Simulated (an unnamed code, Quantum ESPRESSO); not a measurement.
# Mode couplings of SrBi3 (Pm-3m) in a second program, part 3 of 3

Each step names its level of theory.

So far, highest frequency, solved or plainly interpolated (cm⁻¹): step 3 (deformation potentials: PseudoDojo files, cutoff 925.187 …) 119. The relaxed cell has a = 4.984 Å (conventional setting).

### Step 5. Second program, linear response: Fermi–Dirac smearing of 0.1 eV

Level of this step: DFT PBEsol, scalar-relativistic, plane waves, PseudoDojo norm-conserving pseudopotentials (Quantum ESPRESSO).

ph.x gives each mode's frequency and linewidth; λ of a mode follows from Gaussian double-delta sums over the k mesh, here at four widths.

Input file ph.in:

```
phonons and couplings
&inputph
   prefix = 'x'
   outdir = './tmp'
   tr2_ph = 1.0d-15
   fildyn = 'x.dyn'
   fildvscf = 'dvscf'
   ldisp = .true.
   nq1 = 2
   nq2 = 2
   nq3 = 2
   electron_phonon = 'simple'
   el_ph_ngauss = 0
   el_ph_sigma = 0.00734986
   el_ph_nsigma = 4
   alpha_mix(1) = 0.5
   amass(1) = 87.62
   amass(2) = 208.9804
/
```

Run with:

```sh
$ OMP_NUM_THREADS=1 mpirun -n 8 ph.x -nk 8 -in ph.in > ph.x.log
```

Output:

```text
[banner, memory and clock lines left out]
Program PHONON v.7.5

     ./tmp/x.save/

     IMPORTANT: XC functional enforced from input :
     Exchange-correlation= PBESOL
                           (   1   4  10   8   0   0   0)
     Any further DFT definition will be discarded
     Please, verify this is what you really want

     G-vector sticks info

     Reading collected, re-writing distributed wavefunctions in ./tmp/

     Dynamical matrices for ( 2, 2, 2)  uniform grid of q-points
     (   4 q-points):
       N         xq(1)         xq(2)         xq(3)
       1   0.000000000   0.000000000   0.000000000
       2   0.000000000   0.000000000  -0.500000000
       3   0.000000000  -0.500000000  -0.500000000
       4  -0.500000000  -0.500000000  -0.500000000

     Number and degeneracy of irreps per q-point
       N         xq(1)         xq(2)         xq(3)   N irreps
       1   0.000000000   0.000000000   0.000000000       4
        3   3   3   3
       2   0.000000000   0.000000000  -0.500000000       8
        1   1   2   2   1   1   2   2
       3   0.000000000  -0.500000000  -0.500000000       9
        1   1   1   1   2   1   1   2   2
       4  -0.500000000  -0.500000000  -0.500000000       5
        1   2   3   3   3

     Saving dvscf to file. Distribute only q points, not irreducible representations.

     Calculation of q =    0.0000000   0.0000000   0.0000000

     phonons and couplings

     bravais-lattice index     =            1
     lattice parameter (alat)  =       9.4177  a.u.
     unit-cell volume          =     835.2775 (a.u.)^3
     number of atoms/cell      =            4
     number of atomic types    =            2
     kinetic-energy cut-off    =      68.0000  Ry
     charge density cut-off    =     272.0000  Ry
     convergence threshold     =      1.0E-15
     beta                      =       0.5000
     number of iterations used =            4
     Exchange-correlation= PBESOL
                           (   1   4  10   8   0   0   0)

     celldm(1)=    9.41767  celldm(2)=    0.00000  celldm(3)=    0.00000
     celldm(4)=    0.00000  celldm(5)=    0.00000  celldm(6)=    0.00000

     crystal axes: (cart. coord. in units of alat)
               a(1) = (  1.0000  0.0000  0.0000 )
               a(2) = (  0.0000  1.0000  0.0000 )
               a(3) = (  0.0000  0.0000  1.0000 )

     reciprocal axes: (cart. coord. in units 2 pi/alat)
               b(1) = (  1.0000  0.0000  0.0000 )
               b(2) = (  0.0000  1.0000  0.0000 )
               b(3) = (  0.0000  0.0000  1.0000 )

     Atoms inside the unit cell:

     Cartesian axes

     site n.  atom      mass           positions (alat units)
        1  Sr     87.6200   tau(    1) = (    0.00000    0.00000    0.00000  )
        2  Bi    208.9804   tau(    2) = (    0.50000    0.50000    0.00000  )
        3  Bi    208.9804   tau(    3) = (    0.50000    0.00000    0.50000  )
        4  Bi    208.9804   tau(    4) = (    0.00000    0.50000    0.50000  )

     Computing dynamical matrix for
                    q = (   0.0000000   0.0000000   0.0000000 )

     49 Sym.Ops. (with q -> -q+G )

     G cutoff =  611.0776  (  63317 G-vectors)     FFT grid: ( 50, 50, 50)

     number of k points=    10  Fermi-Dirac smearing, width (Ry)=  0.0073

     PseudoPot. # 1 for Sr read from file:
     ./pseudo/Sr.upf
     Pseudo is Norm-conserving + core correction, Zval = 10.0
     Using radial grid of 1834 points,  6 beta functions with:
                l(1) =   0
                l(2) =   0
                l(3) =   1
                l(4) =   1
                l(5) =   2
                l(6) =   2

     PseudoPot. # 2 for Bi read from file:
     ./pseudo/Bi.upf
     Pseudo is Norm-conserving + core correction, Zval = 15.0
     Using radial grid of 1472 points,  6 beta functions with:
                l(1) =   0
                l(2) =   0
                l(3) =   1
                l(4) =   1
                l(5) =   2
                l(6) =   2

     Mode symmetry, O_h (m-3m)  point group:

     Atomic displacements:
     There are    4 irreducible representations

     Representation     1      3 modes -  To be done

     Representation     2      3 modes -  To be done

     Representation     3      3 modes -  To be done

     Representation     4      3 modes -  To be done

     Alpha used in Ewald sum =   2.5000

     Representation #   1 modes #   1   2   3

     Self-consistent Calculation

     Pert. #  1: Fermi energy shift (Ry) =    -5.8161E-26     3.1347E-38
     Pert. #  2: Fermi energy shift (Ry) =    -6.8932E-26     0.0000E+00
     Pert. #  3: Fermi energy shift (Ry) =     1.2925E-25    -2.1943E-37

      thresh= 1.000E-02 alpha_mix =  0.500 |ddv_scf|^2 =  1.952E-06

     Pert. #  1: Fermi energy shift (Ry) =     3.7826E-24     1.2857E-39
     Pert. #  2: Fermi energy shift (Ry) =     0.0000E+00    -1.9592E-39
     Pert. #  3: Fermi energy shift (Ry) =     1.5165E-24     4.8979E-40

      thresh= 1.397E-04 alpha_mix =  0.500 |ddv_scf|^2 =  4.706E-07

     Pert. #  1: Fermi energy shift (Ry) =    -5.5145E-25     6.1224E-41
     Pert. #  2: Fermi energy shift (Ry) =     3.3087E-24     4.8979E-40
     Pert. #  3: Fermi energy shift (Ry) =     3.9291E-24    -4.8979E-40

      thresh= 6.860E-05 alpha_mix =  0.500 |ddv_scf|^2 =  6.557E-10

     Pert. #  1: Fermi energy shift (Ry) =     1.5483E-27    -5.8354E-41
     Pert. #  2: Fermi energy shift (Ry) =     8.6165E-27     1.8367E-40
     Pert. #  3: Fermi energy shift (Ry) =    -1.8310E-26    -6.1224E-41

      thresh= 2.561E-06 alpha_mix =  0.500 |ddv_scf|^2 =  1.035E-10

     Pert. #  1: Fermi energy shift (Ry) =     3.7159E-26     4.4842E-42
     Pert. #  2: Fermi energy shift (Ry) =     3.4466E-26     3.8265E-42
     Pert. #  3: Fermi energy shift (Ry) =    -2.1541E-26     5.7397E-42

      thresh= 1.017E-06 alpha_mix =  0.500 |ddv_scf|^2 =  1.901E-12

     Pert. #  1: Fermi energy shift (Ry) =     1.8849E-27    -3.9236E-42
[...]
thresh= 1.379E-07 alpha_mix =  0.500 |ddv_scf|^2 =  1.168E-13

[...]
thresh= 3.418E-08 alpha_mix =  0.500 |ddv_scf|^2 =  4.328E-15

[...]
thresh= 6.579E-09 alpha_mix =  0.500 |ddv_scf|^2 =  2.638E-16

     End of self-consistent calculation

     Convergence has been achieved

     Representation #   2 modes #   4   5   6

     Self-consistent Calculation

[...]
thresh= 1.000E-02 alpha_mix =  0.500 |ddv_scf|^2 =  1.815E-06

[...]
thresh= 1.347E-04 alpha_mix =  0.500 |ddv_scf|^2 =  4.371E-07

[...]
thresh= 6.611E-05 alpha_mix =  0.500 |ddv_scf|^2 =  6.054E-10

[...]
20.0734  20.8373  21.1752

          k =-0.2500-0.2500-1.0000 (  7899 PWs)   bands (ev):

[...]
19.8690  20.5257  20.5635

          k = 0.2500-0.5000-0.5000 (  7920 PWs)   bands (ev):

[...]
20.6351  20.9429  20.9429

          k =-0.2500-1.0000-1.0000 (  7945 PWs)   bands (ev):

[...]
20.9311  20.9311  21.1614

          k =-0.5000-0.5000-0.5000 (  8024 PWs)   bands (ev):

[...]
-6.3151  -6.3151  -6.3151   0.6752   0.6752   0.6752   6.1116   7.5513
     7.5513   7.5513  12.7258  14.8319  14.8319  14.8319  14.8883  14.8883
    15.3199  15.3199  15.3199  15.5117  15.5117  20.0261  20.0261  20.0261
    20.0372  20.0372  20.0372

          k =-1.0000-1.0000-1.0000 (  7881 PWs)   bands (ev):

   -24.2035 -11.4706 -11.4706 -11.4706 -11.4664 -11.3646 -11.3646 -11.3404
   -11.3404 -11.3365 -11.3365 -11.3365 -11.2551 -11.2551 -11.2551 -11.2433
    -6.2868  -6.2868  -6.2868  -1.4934   1.8131   1.8131   7.8251   7.8251
     7.8251  11.7693  11.7693  11.7693  12.7874  13.3778  13.3778  14.0479
    14.0479  14.0479  14.2608  14.2608  14.2608  17.6473  19.7848  19.7848
    19.7848  20.7889  21.3668

     the Fermi energy is    11.2494 ev

     Writing config to output data dir ./tmp/_ph0/x.q_4/x.save/ :
     XML data file

     phonons and couplings

     bravais-lattice index     =            1
     lattice parameter (alat)  =       9.4177  a.u.
     unit-cell volume          =     835.2775 (a.u.)^3
     number of atoms/cell      =            4
     number of atomic types    =            2
     kinetic-energy cut-off    =      68.0000  Ry
     charge density cut-off    =     272.0000  Ry
     convergence threshold     =      1.0E-15
     beta                      =       0.5000
     number of iterations used =            4
     Exchange-correlation= PBESOL
                           (   1   4  10   8   0   0   0)

     celldm(1)=    9.41767  celldm(2)=    0.00000  celldm(3)=    0.00000
     celldm(4)=    0.00000  celldm(5)=    0.00000  celldm(6)=    0.00000

     crystal axes: (cart. coord. in units of alat)
               a(1) = (  1.0000  0.0000  0.0000 )
               a(2) = (  0.0000  1.0000  0.0000 )
               a(3) = (  0.0000  0.0000  1.0000 )

     reciprocal axes: (cart. coord. in units 2 pi/alat)
               b(1) = (  1.0000  0.0000  0.0000 )
               b(2) = (  0.0000  1.0000  0.0000 )
               b(3) = (  0.0000  0.0000  1.0000 )

     Atoms inside the unit cell:

     Cartesian axes

     site n.  atom      mass           positions (alat units)
        1  Sr     87.6200   tau(    1) = (    0.00000    0.00000    0.00000  )
        2  Bi    208.9804   tau(    2) = (    0.50000    0.50000    0.00000  )
        3  Bi    208.9804   tau(    3) = (    0.50000    0.00000    0.50000  )
        4  Bi    208.9804   tau(    4) = (    0.00000    0.50000    0.50000  )

     Computing dynamical matrix for
                    q = (  -0.5000000  -0.5000000  -0.5000000 )

     49 Sym.Ops. (with q -> -q+G )

     G cutoff =  611.0776  (  63317 G-vectors)     FFT grid: ( 50, 50, 50)

     number of k points=    20  Fermi-Dirac smearing, width (Ry)=  0.0073

     PseudoPot. # 1 for Sr read from file:
     ./pseudo/Sr.upf
     Pseudo is Norm-conserving + core correction, Zval = 10.0
     Using radial grid of 1834 points,  6 beta functions with:
[...]
l(5) =   2
                l(6) =   2

     PseudoPot. # 2 for Bi read from file:
     ./pseudo/Bi.upf
     Pseudo is Norm-conserving + core correction, Zval = 15.0
     Using radial grid of 1472 points,  6 beta functions with:
                l(1) =   0
                l(2) =   0
                l(3) =   1
                l(4) =   1
                l(5) =   2
                l(6) =   2

     Mode symmetry, O_h (m-3m)  point group:

     Atomic displacements:
     There are    5 irreducible representations

     Representation     1      1 modes -  To be done

     Representation     2      2 modes -  To be done

     Representation     3      3 modes -  To be done

     Representation     4      3 modes -  To be done

     Representation     5      3 modes -  To be done

     Alpha used in Ewald sum =   2.5000

     Representation #   1 mode #   1

     Self-consistent Calculation

[...]
End of self-consistent calculation

     Convergence has been achieved

     Representation #   2 modes #   2   3

     Self-consistent Calculation

[...]
End of self-consistent calculation

     Convergence has been achieved

     Representation #   3 modes #   4   5   6

     Self-consistent Calculation

[...]
End of self-consistent calculation

     Convergence has been achieved

     Representation #   4 modes #   7   8   9

     Self-consistent Calculation

[...]
thresh= 5.204E-09 alpha_mix =  0.500 |ddv_scf|^2 =  6.550E-17

     End of self-consistent calculation

     Convergence has been achieved

     Representation #   5 modes #  10  11  12

     Self-consistent Calculation

      thresh= 1.000E-02 alpha_mix =  0.500 |ddv_scf|^2 =  4.309E-07

      thresh= 6.564E-05 alpha_mix =  0.500 |ddv_scf|^2 =  4.414E-09

      thresh= 6.644E-06 alpha_mix =  0.500 |ddv_scf|^2 =  2.843E-10

      thresh= 1.686E-06 alpha_mix =  0.500 |ddv_scf|^2 =  4.381E-12

      thresh= 2.093E-07 alpha_mix =  0.500 |ddv_scf|^2 =  3.443E-14

      thresh= 1.856E-08 alpha_mix =  0.500 |ddv_scf|^2 =  4.730E-15

      thresh= 6.877E-09 alpha_mix =  0.500 |ddv_scf|^2 =  1.816E-17

     End of self-consistent calculation

     Convergence has been achieved

     Number of q in the star =    1
     List of q in the star:
          1  -0.500000000  -0.500000000  -0.500000000

     Diagonalizing the dynamical matrix

     q = (   -0.500000000  -0.500000000  -0.500000000 )

 **************************************************************************
[...]
freq (    5) =       1.277719 [THz] =      42.620104 [cm-1]
     freq (    6) =       1.866906 [THz] =      62.273281 [cm-1]
     freq (    7) =       1.866906 [THz] =      62.273281 [cm-1]
     freq (    8) =       1.866906 [THz] =      62.273281 [cm-1]
     freq (    9) =       2.685276 [THz] =      89.571182 [cm-1]
     freq (   10) =       3.512330 [THz] =     117.158719 [cm-1]
     freq (   11) =       3.512330 [THz] =     117.158719 [cm-1]
     freq (   12) =       3.512330 [THz] =     117.158719 [cm-1]
 **************************************************************************

     Mode symmetry, O_h (m-3m)  point group:

     freq (   1-   2) =         32.1  [cm-1]   --> E_u  G_12' G_3-
     freq (   3-   5) =         42.6  [cm-1]   --> T_1u G_15  G_4-
     freq (   6-   8) =         62.3  [cm-1]   --> T_2u G_25  G_5-
     freq (   9-   9) =         89.6  [cm-1]   --> A_2u G_2'  G_2-
     freq (  10-  12) =        117.2  [cm-1]   --> T_1u G_15  G_4-

     Gaussian Broadening:   0.007 Ry, ngauss=   0
     DOS = 11.468028 states/spin/Ry/Unit Cell at Ef= 11.302124 eV
     double delta at Ef =  0.000000
[...]
Gaussian Broadening:   0.015 Ry, ngauss=   0
     DOS =  6.680422 states/spin/Ry/Unit Cell at Ef= 11.254707 eV
     double delta at Ef =  1.495614
[...]
Gaussian Broadening:   0.022 Ry, ngauss=   0
     DOS =  8.001690 states/spin/Ry/Unit Cell at Ef= 11.236317 eV
     double delta at Ef = 41.339104
[...]
Gaussian Broadening:   0.029 Ry, ngauss=   0
     DOS =  9.592111 states/spin/Ry/Unit Cell at Ef= 11.242356 eV
     double delta at Ef =104.229553
[...]
lambda(    5)=  0.0486   gamma=    0.73 GHz
     lambda(    6)=  0.0145   gamma=    0.46 GHz
     lambda(    7)=  0.0145   gamma=    0.46 GHz
     lambda(    8)=  0.0145   gamma=    0.46 GHz
     lambda(    9)=  0.0281   gamma=    1.86 GHz
     lambda(   10)=  0.0071   gamma=    0.81 GHz
     lambda(   11)=  0.0071   gamma=    0.81 GHz
     lambda(   12)=  0.0071   gamma=    0.81 GHz
```

Numbers from this step:

```
highest frequency, solved or plainly interpolated : 118.6 cm⁻¹
omega log against width                           : 7.416, 7.479, 6.846, 6.254 meV, at widths 0.1 to 0.4 eV
```

As ph.x prints them, no sum rule imposed; at the zone centre the sum is no linewidth. Double-delta sums, the first 40 of 48 rows:

| q1 | q2 | q3 | star | mode | omega (meV) | lambda_q, sigma 0.1 eV | lambda_q, sigma 0.2 eV | lambda_q, sigma 0.3 eV | lambda_q, sigma 0.4 eV | half width at sigma 0.2 (meV) |
| --- | --- | --- | --- | --- | --- | --- | --- | --- | --- | --- |
| 0 | 0 | 0 | 1 | 1 | -0.4497 | 0 | 0 | 0 | 0 | 0 |
| 0 | 0 | 0 | 1 | 2 | -0.4497 | 0 | 0 | 0 | 0 | 0 |
| 0 | 0 | 0 | 1 | 3 | -0.4497 | 0 | 0 | 0 | 0 | 0 |
| 0 | 0 | 0 | 1 | 4 | 8.032 | 4.00e-4 | 0.0408 | 0.0671 | 0.0651 | 0.004053 |
| 0 | 0 | 0 | 1 | 5 | 8.032 | 4.00e-4 | 0.0408 | 0.0671 | 0.0651 | 0.004053 |
| 0 | 0 | 0 | 1 | 6 | 8.032 | 4.00e-4 | 0.0408 | 0.0671 | 0.0651 | 0.004053 |
| 0 | 0 | 0 | 1 | 7 | 8.527 | 0 | 0.0017 | 0.0029 | 0.0042 | 2.07e-4 |
| 0 | 0 | 0 | 1 | 8 | 8.527 | 0 | 0.0017 | 0.0029 | 0.0042 | 2.07e-4 |
| 0 | 0 | 0 | 1 | 9 | 8.527 | 0 | 0.0017 | 0.0029 | 0.0042 | 2.07e-4 |
| 0 | 0 | 0 | 1 | 10 | 14.7 | 0 | 0.0021 | 0.0034 | 0.0036 | 7.03e-4 |
| 0 | 0 | 0 | 1 | 11 | 14.7 | 0 | 0.0021 | 0.0034 | 0.0036 | 7.03e-4 |
| 0 | 0 | 0 | 1 | 12 | 14.7 | 0 | 0.0021 | 0.0034 | 0.0036 | 7.03e-4 |
| 0 | 0 | -0.5 | 3 | 1 | 4.974 | 0 | 0.0023 | 0.0138 | 0.032 | 8.27e-5 |
| 0 | 0 | -0.5 | 3 | 2 | 4.974 | 0 | 0.0023 | 0.0138 | 0.032 | 8.27e-5 |
| 0 | 0 | -0.5 | 3 | 3 | 6.48 | 2.00e-4 | 0.0154 | 0.0271 | 0.0288 | 9.93e-4 |
| 0 | 0 | -0.5 | 3 | 4 | 6.48 | 2.00e-4 | 0.0154 | 0.0271 | 0.0288 | 9.93e-4 |
| 0 | 0 | -0.5 | 3 | 5 | 6.641 | 0.289 | 0.1746 | 0.1645 | 0.1543 | 0.01187 |
| 0 | 0 | -0.5 | 3 | 6 | 8.886 | 1.00e-4 | 0.0145 | 0.0306 | 0.0447 | 0.001778 |
| 0 | 0 | -0.5 | 3 | 7 | 8.886 | 1.00e-4 | 0.0145 | 0.0306 | 0.0447 | 0.001778 |
| 0 | 0 | -0.5 | 3 | 8 | 9.237 | 0.281 | 0.1228 | 0.0589 | 0.0393 | 0.01617 |
| 0 | 0 | -0.5 | 3 | 9 | 9.299 | 0.0925 | 0.0429 | 0.0481 | 0.0617 | 0.005749 |
| 0 | 0 | -0.5 | 3 | 10 | 11.33 | 0.0302 | 0.0348 | 0.0609 | 0.0774 | 0.006907 |
| 0 | 0 | -0.5 | 3 | 11 | 13.79 | 1.00e-4 | 0.0071 | 0.0139 | 0.0176 | 0.002068 |
| 0 | 0 | -0.5 | 3 | 12 | 13.79 | 1.00e-4 | 0.0071 | 0.0139 | 0.0176 | 0.002068 |
| 0 | -0.5 | -0.5 | 3 | 1 | 2.927 | 0 | 0.009 | 0.11 | 0.2549 | 1.24e-4 |
| 0 | -0.5 | -0.5 | 3 | 2 | 5.822 | 0.3779 | 0.1641 | 0.0819 | 0.0622 | 0.008561 |
| 0 | -0.5 | -0.5 | 3 | 3 | 5.822 | 0.3779 | 0.1641 | 0.0819 | 0.0622 | 0.008561 |
| 0 | -0.5 | -0.5 | 3 | 4 | 6.845 | 0 | 3.00e-4 | 0.0195 | 0.0397 | 4.14e-5 |
| 0 | -0.5 | -0.5 | 3 | 5 | 7.728 | 0 | 9.00e-4 | 0.0175 | 0.0317 | 8.27e-5 |
| 0 | -0.5 | -0.5 | 3 | 6 | 7.728 | 0 | 9.00e-4 | 0.0175 | 0.0317 | 8.27e-5 |
| 0 | -0.5 | -0.5 | 3 | 7 | 7.868 | 2.00e-4 | 0.0152 | 0.033 | 0.0404 | 0.001447 |
| 0 | -0.5 | -0.5 | 3 | 8 | 9.765 | 0.0095 | 0.0065 | 0.023 | 0.049 | 9.51e-4 |
| 0 | -0.5 | -0.5 | 3 | 9 | 10.04 | 0.1871 | 0.0836 | 0.0552 | 0.0568 | 0.01299 |
| 0 | -0.5 | -0.5 | 3 | 10 | 11.07 | 0 | 0 | 2.00e-4 | 0.0028 | 0 |
| 0 | -0.5 | -0.5 | 3 | 11 | 14.59 | 0.0443 | 0.0207 | 0.0123 | 0.0104 | 0.006782 |
| 0 | -0.5 | -0.5 | 3 | 12 | 14.59 | 0.0443 | 0.0207 | 0.0123 | 0.0104 | 0.006782 |
| -0.5 | -0.5 | -0.5 | 1 | 1 | 3.977 | 0 | 0.0011 | 0.0522 | 0.1317 | 4.14e-5 |
| -0.5 | -0.5 | -0.5 | 1 | 2 | 3.977 | 0 | 0.0011 | 0.0522 | 0.1317 | 4.14e-5 |
| -0.5 | -0.5 | -0.5 | 1 | 3 | 5.284 | 0 | 2.00e-4 | 0.0157 | 0.0486 | 0 |
| -0.5 | -0.5 | -0.5 | 1 | 4 | 5.284 | 0 | 2.00e-4 | 0.0157 | 0.0486 | 0 |

Mean over the q mesh without its centre; few wavevectors enter, so none of the widths can be taken as converged. The coupling constant λ, lambda by Gaussian width:

| Gaussian width (eV) | coupling constant λ, lambda |
| --- | --- |
| 0.100 | 0.743 |
| 0.200 | 0.403 |
| 0.300 | 0.442 |
| 0.400 | 0.599 |

λ runs from 0.743 at 0.1 eV to 0.599 at 0.4 eV.

### Step 6. Results

| Item | Value |
| --- | --- |
| phonon run of the rows without a label of their own | PBEsol, q 2×2×2, k 4×4×4 |
| coupling λ by Gaussian sums at 0.2 eV, the unnamed code, PseudoDojo, cutoff 925 eV, q 2×2×2, k 4×4×4 | 0.401 |
| coupling λ by Gaussian sums at 0.2 eV, Quantum ESPRESSO, PseudoDojo, cutoff 925 eV, q 2×2×2, k 4×4×4 | 0.403 |

What this shows: Under gradient-corrected functionals ph.x can misplace modes where the density is low; no frozen-phonon run checks these frequencies. With the same potentials, cutoff and meshes the two programs' mean λ differ by at most 1.4 % over the four widths. In the last run that gave them, λ from the Gaussian sums still varies by a factor of 1.8 between widths of 0.1 and 0.4 eV; these sums hold few wavevectors and leave out the zone centre. Spin–orbit coupling, left out here, matters for Bi.

[Logs are printed without paths, hosts, clocks, repeated set-up lines and the standing remarks that a program may print on its own settings, such as how far it seeks lower states.]

[Hosts, paths, dates, database ids (printed as entryN), source tags and the programs' standing remarks are cut or masked in the printed files.]
